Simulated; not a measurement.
# Calculated records

**BN (F-43m): phonons and vibrational spectra**

Symmetry: F-43m, No. 216, cubic system. Conventional cell: a = 3.607 Å, b = 3.607 Å, c = 3.607 Å, α = 90.00°, β = 90.00°, γ = 90.00°. B has 4 N at 1.56 Å nearest. Nearest to N lie 4 B at 1.56 Å. Farther neighbours and most contacts between anions are not listed.

```
B N
1.0
     0.00000    1.80326    1.80326
     1.80326    0.00000    1.80326
     1.80326    1.80326    0.00000
B N
1 1
Direct
  0.00000 0.00000 0.00000
  0.75000 0.75000 0.75000
```

```
method                                                  : DFT PBE+D3(BJ), scalar-relativistic, plane waves, PAW
program                                                 : unnamed code
settings of one run                                     : cutoff 420 eV, 12×12×12 k-mesh, 4×4×4 q-mesh, fixed occupations
cost                                                    : 3 runs, 91 s in all on 4 threads of Intel Xeon 6975P-C (Granite Rapids), shared host (the runs of this entry)
notes                                                   : The program’s warnings: phonon interpolation lacks quadrupole term. The program warns that the interpolation holds no quadrupole term, so branches close to Γ can be off in this crystal. In the phonons the program treats the change of the C6 weights of the dispersion term with coordination only in part. With the macroscopic field of the longitudinal modes the top of the zone-centre spectrum lies at 1280 cm⁻¹, against 1046 cm⁻¹ without it. Averaged over orientations, the strongest Raman line at 532 nm and 300 K is at 1046 cm⁻¹, among the modes without the field; [rest of the remark cut]
space group after relaxation (within 0.01 Å)            : F-43m
volume per atom                                         : 5.86 Å³
gap on the k-mesh                                       : 4.48 eV
highest optical mode at the zone centre (no LO-TO term) : 1046 cm⁻¹
top of the zone-centre spectrum with the field          : 1280 cm⁻¹
lowest optical zone-centre mode                         : 1046 cm⁻¹
mean high-frequency dielectric constant                 : 4.60
mean static dielectric constant                         : 6.89
largest Born charge (third of the trace)                : 1.91 e
lowest mode on the q mesh (acoustic modes at Γ apart)   : 352 cm⁻¹
highest frequency on the path or at a solved wavevector : 1280 cm⁻¹
zero-point energy per atom                              : 158 meV
heat capacity at 300 K                                  : 8.09 J/(mol atoms K)
vibrational entropy at 300 K                            : 3.40 J/(mol atoms K)
Debye temperature (second moment)                       : 1638 K
imaginary modes on the 4×4×4 q mesh                     : none
```

The structure is a minimum as far as tested: no mode is imaginary at the 8 irreducible wavevectors of the 4×4×4 mesh, and the softest away from the acoustic zeros lies at 352 cm⁻¹. Without the field, the optical modes at Γ form one degenerate level at 1046 cm⁻¹.

[Logs are printed without paths, hosts, clocks, repeated set-up lines and the standing remarks that a program may print on its own settings, such as how far it seeks lower states.]

[Hosts, paths, dates, database ids (printed as entryN), source tags and the programs' standing remarks are cut or masked in the printed files.]
